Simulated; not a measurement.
# Collinear magnetic orders of hypothetical KMnS2, part 2 of 2

Wanted: the moments of hypothetical KMnS2 and the energy of each order that was tried.

Plane-wave spin-polarised DFT; first run at LDA with U = 4 eV on Mn d; each input names its own settings.

So far, largest site moment (μB): step 4 (run 1 (ferro +)) 3.94.

### 5. Start 2: antiferro q=(0,1/2,0) +−

Level of this step: LDA with U = 4 eV on Mn d; plane-wave spin-polarised DFT, collinear, default PAW files, self-consistent single point.

Wavevectors q are in fractions of the reciprocal vectors of the first cell as typed.

Now an order with opposed moments, at the same cutoff and smearing.

To compare like with like, the orbital state of the lowest run so far is carried over.

This order needs a doubled cell of 8 atoms.

Input file input.yaml:

```yaml
crystal:
  lattice:
    - [-1.83016643, 1.83016643, 6.60114713]
    - [3.66033286, -3.66033286, 13.20229426]
    - [1.83016643, 1.83016643, -6.60114713]
  atoms:
    - { symbol: K, position: [0.0, 0.0, 0.0] }
    - { symbol: K, position: [0.0, 0.5, 0.0] }
    - { symbol: Mn, position: [0.25, 0.375, 0.5], spin: 4.5 }
    - { symbol: Mn, position: [0.25, 0.875, 0.5], spin: -4.5 }
    - { symbol: S, position: [0.64126724, 0.32063362, 0.0] }
    - { symbol: S, position: [0.64126724, 0.82063362, 0.0] }
    - { symbol: S, position: [0.35873276, 0.17936638, 0.0] }
    - { symbol: S, position: [0.35873276, 0.67936638, 0.0] }
magnetization:
  spin_polarized: true
kpoints:
  mp_grid: { grid: [10, 5, 10] }
hamiltonian:
  xc: lda
  hubbard:
    occupation_matrices:
      a1_more:
        matrix:
          - [0.99, 0.0, 0.0, 0.0, 0.0]
          - [0.0, 0.9423, 0.0, 0.0, 0.0]
          - [0.0, 0.0, 0.9423, 0.0, 0.0]
          - [0.0, 0.0, 0.0, 0.9684, 0.0]
          - [0.0, 0.0, 0.0, 0.0, 0.9866]
      a1_less:
        matrix:
          - [0.0508, 0.0, 0.0, 0.0, 0.0]
          - [0.0, 0.1322, 0.0, 0.0, 0.0]
          - [0.0, 0.0, 0.1322, 0.0, 0.0]
          - [0.0, 0.0, 0.0, 0.1116, 0.0]
          - [0.0, 0.0, 0.0, 0.0, 0.065]
    sites:
      - { site: 2, l: d, u_eff: 4.0, starting_ns: [{ spin: up, occupation_matrix: a1_more }, { spin: down, occupation_matrix: a1_less }] }
      - { site: 3, l: d, u_eff: 4.0, starting_ns: [{ spin: up, occupation_matrix: a1_less }, { spin: down, occupation_matrix: a1_more }] }
scf:
  occupations: { method: fermi_dirac, width: 0.1 }
  lower_state_search: "off"
checkpoint:
  write: ground.run
  compress: false
  write_wavefunctions: false
  write_every: 100000
output:
  write_density: true
  write_potential: true
  elf: true
  volumetric_format: npy
```

On the command line:

```bash
dft run input.yaml --threads 2 --pin off --max-ram 5120MiB --backend cpu --events-out ev --progress --plain --runs-dir out
```

Numbers of over 12 decimals in the logs are rounded to 6 here.

The log of the run:

```text
[...]
Crystal: 8 atoms, lattice volume = 176.885 Å³
Basis set: ecut = 420 eV, 3455 PW (Γ), FFT grids on a1, −a1+a2, a1+a3
Bands: 49, of which v1, the nominal top of the filled ones, is band 36 counted from 1 (35 counted from 0)
Symmetry: 2 space group operations
[...]
k-points: 141 of 500 (time reversal used)
[...]
Starting moments: Σ|m| = 9 μB on 2 of 8 sites
Starting magnetic order: antiferromagnet; a translation exchanges its spin sublattices: spin-degenerate at every k-point
[...]
SCF iter   1: F=—  HF=-14156.566511 eV  |F-HF|=—  |Δ(HF+E_count)|=         —  Δρ=2.22e-2 (↑2.22e-2 ↓2.22e-2)  dr2=5.66e0  dr2_m=1.45e-1  M=0.000 μB ∫|m|=9.201 μB  β_m=1.00  ethr=3.10e-3  ⟨swp⟩=6.9  Hψ=28221  notcnv=0  defer=396
[...]
SCF iter  15: F=-14155.110107 eV  HF=-14155.110107 eV  |F-HF|=1.09e-8  |Δ(HF+E_count)|=   3.14e-8  Δρ=1.94e-6 (↑1.94e-6 ↓1.94e-6)  dr2=3.90e-8  dr2_m=5.82e-10  M=0.000 μB ∫|m|=9.346 μB  ethr=1.39e-10  ⟨swp⟩=11.6  Hψ=30716  notcnv=0
SCF 1 converged in 15 iterations: F = -14155.110107 eV  dr2 = 3.90e-8
[...]
SCF converged after 15 iterations
Magnetization: 0.0000 μB (36.0000 up, 36.0000 down)
Absolute magnetization: 9.3458 μB (∫|ρ↑−ρ↓|, with the PAW one-centre terms)
[...]
Per-site moments (μB) at R_I (Å): [(0.0027461, 1.315961), (-0.0027461, 1.315961), (3.921496, 0.959471), (-3.921496, 0.959471), (-0.142573, 0.959471), (0.142573, 0.959471), (-0.00984846, 0.959471), (0.00984846, 0.959471)]
Free energy (F): -14155.110107 eV
[...]
Internal energy: -14154.934651 eV  (E = F + TS)
E sigma→0 (E₀):  -14155.022379 eV
Entropy (-TS):   -0.175456 eV (-21.932 meV/atom)
Fermi energy:    5.696391 eV
[...]
--- Specified on-site occupations, and those of the state reported ---
  electrons in the specified blocks: 10.6428 specified, 10.6815 found
  site 2 (l=d) ↓: largest change of an orbital's occupation 0.0124; electrons 0.4918 specified, 0.5101 found; spectral distance 0.0162
  site 3 (l=d) ↑: largest change of an orbital's occupation 0.0124; electrons 0.4918 specified, 0.5101 found; spectral distance 0.0162
[...]
--- Band table (eV; the first three rows and the last of 282) ---
  k-point 0 ↑: bands = [... 32 lower, 5.0975, 5.7257, 5.8462, 5.9572, 6.3345, 8.6244, 9.0668, 9.2079, ... 9 higher]
  k-point 1 ↑: bands = [... 32 lower, 4.8759, 5.5581, 5.6002, 5.8097, 6.0452, 8.6316, 9.0461, 9.1497, ... 9 higher]
  k-point 2 ↑: bands = [... 32 lower, 4.5015, 4.9118, 5.2761, 5.4205, 5.8258, 8.5263, 8.9215, 9.2123, ... 9 higher]
  k-point 140 ↓: bands = [... 32 lower, 5.1323, 5.1551, 5.5923, 5.7377, 6.3978, 8.6709, 8.9768, 9.1883, ... 9 higher]
Occupation matrices written to <dir>
```

It took 89 s on 2 threads of Arm Neoverse V2, shared host; peak memory 1.7 GiB; 2.9 min of CPU time.

Site moment by atom:

```tsv
atom	site moment (μB)
K1	0.00
K2	0.00
Mn3	3.92
Mn4	-3.92
S5	-0.14
S6	0.14
S7	-0.01
S8	0.01
```

The run ends antiferromagnetic, with moments up to 3.92 μB, 23.9 meV an atom above the first run in free energy.

### 6. Run 3 (antiferro q=(0,0,1/2) +−)

The density is converged from the given moments; the state reached depends on that start.

To compare like with like, the orbital state of the lowest run so far is carried over.

The cell is doubled to 8 atoms to hold this order.

This run holds the same structure in another cell (b 14.181 → 7.090 Å, c 7.090 → 14.181 Å).

input.yaml, the sections that differ from step 5:

```yaml
crystal:
  lattice:
    - [-1.83016643, 1.83016643, 6.60114713]
    - [1.83016643, -1.83016643, 6.60114713]
    - [3.66033286, 3.66033286, -13.20229426]
  atoms:
    - { symbol: K, position: [0.0, 0.0, 0.0] }
    - { symbol: K, position: [0.0, 0.0, 0.5] }
    - { symbol: Mn, position: [0.25, 0.75, 0.25], spin: 4.5 }
    - { symbol: Mn, position: [0.25, 0.75, 0.75], spin: -4.5 }
    - { symbol: S, position: [0.64126724, 0.64126724, 0.0] }
    - { symbol: S, position: [0.64126724, 0.64126724, 0.5] }
    - { symbol: S, position: [0.35873276, 0.35873276, 0.0] }
    - { symbol: S, position: [0.35873276, 0.35873276, 0.5] }
kpoints:
  mp_grid: { grid: [10, 10, 5] }
# magnetization, hamiltonian, scf, checkpoint: as in step 5
# output: removed
```

The log of the run:

```text
[...]
Crystal: 8 atoms, lattice volume = 176.885 Å³
Basis set: ecut = 420 eV, 3459 PW (Γ), FFT grids on a1+a2+a3, a2, −a1+a2
Bands: 49, of which v1, the nominal top of the filled ones, is band 36 counted from 1 (35 counted from 0)
Symmetry: 4 space group operations
[...]
k-points: 93 of 500 (time reversal used)
[...]
Free energy (F): -14154.905298 eV
[...]
Internal energy: -14154.679444 eV  (E = F + TS)
E sigma→0 (E₀):  -14154.792371 eV
Entropy (-TS):   -0.225854 eV (-28.232 meV/atom)
Fermi energy:    5.556258 eV
[...]
--- Specified on-site occupations, and those of the state reported ---
  electrons in the specified blocks: 10.6428 specified, 10.7220 found
[...]
Occupation matrices written to <dir>
[key lines of the parts left out:]
SCF converged after 13 iterations
Magnetization: 0.0000 μB (36.0000 up, 36.0000 down)
```

It took 50 s on 2 threads; peak memory 1.3 GiB.

Site moment by atom:

```tsv
atom	site moment (μB)
K1	0.00
K2	0.00
Mn3	3.92
Mn4	-3.92
S5	0.00
S6	0.00
S7	0.00
S8	0.00
```

The run ends antiferromagnetic, with moments up to 3.92 μB, 49.5 meV an atom above the first run in free energy.

### 7. Energies of the orders

Lowest of the starts tried; no proof of the ground state. Ranking, by row:

```tsv
typed order	final state	order kept	energy over the lowest (meV an atom)	energy (meV a magnetic atom)	largest moment (μB)	net moment (μB a cell)	atoms
ferro +	ferromagnetic	yes	0	0	3.943	4.005	4
antiferro q=(0,1/2,0) +-	antiferromagnetic	yes	23.92	95.69	3.921	0	8
antiferro q=(0,0,1/2) +-	antiferromagnetic	yes	49.52	198.1	3.92	0	8
```

### 8. Check by the couplings

Couplings from a run on the lowest state (constrained moments), for some of the shells:

```tsv
pair	distance (Å)	mean J (meV)	range within the shell (meV)
Mn–Mn	3.66	14.3	0
Mn–Mn	5.18	0.373	0
Mn–Mn	7.09	1.76	0
Mn–Mn	7.32	1.60	0
Mn–Mn	8.18	-0.0944	0
Mn–Mn	8.78	0.0414	0
Mn–Mn	10.19	0.0625	0
Mn–Mn	10.35	-0.00309	0
```

With E = −Σ J e·e over ordered pairs, summed pair by pair out to 11.43 Å, the orders cost (meV a magnetic atom):

```tsv
typed order	self-consistent	from the couplings
ferro +	0.0	0.0
antiferro q=(0,1/2,0) +-	95.7	74.3
antiferro q=(0,0,1/2) +-	198.1	127.4
```

### 9. What came out

| Item | Value |
| --- | --- |
| lowest state found | ferromagnetic (typed ferro +) |
| largest site moment in that state | 3.94 μB |
| net moment a cell in that state | 4 μB |
| next state | antiferromagnetic, 95.7 meV a magnetic atom higher |

Of the runs that finished, the ferromagnetic state from the start «ferro +» lies lowest, with moments up to 3.94 μB, 96 meV a magnetic atom below the next, an antiferromagnetic state. The moments on Mn change by no more than 1 % between the orders, so they keep their size. The couplings rank the orders as the self-consistent runs do; the largest miss is 70.7 meV, on an order at 198 meV. These are free energies at a smearing of 0.1 eV. Over both relaxations the volume changed by -10.2 %. The shortest Mn–Mn distance went from 3.83 to 3.66 Å.

Caveats: Only free energies at a smearing of 0.1 eV are compared; with states at the Fermi level the differences shift at zero width. Only the starts of this study were tried, which is no proof of the ground state: further patterns and wavevectors are not in the ranking. This state has no gap, for one spin at least. Whether the real crystal is a metal was not checked: correlation or a distortion that this level or cell lacks can open a gap in such compounds, and a U can create order in a metal. The compound is invented; its stability against other structures was not tested.

[Logs and program files are shortened in this print: banners, set-up blocks, solver, clock and traceback lines can be left out without a mark of their own.]

[Logs are printed without paths, hosts, clocks, repeated set-up lines and the standing remarks that a program may print on its own settings, such as how far it seeks lower states.]

[Hosts, paths, dates, database ids (printed as entryN), source tags and the programs' standing remarks are cut or masked in the printed files.]

[Where a cell is said to come from a database of computed structures, the database is the Materials Project.]
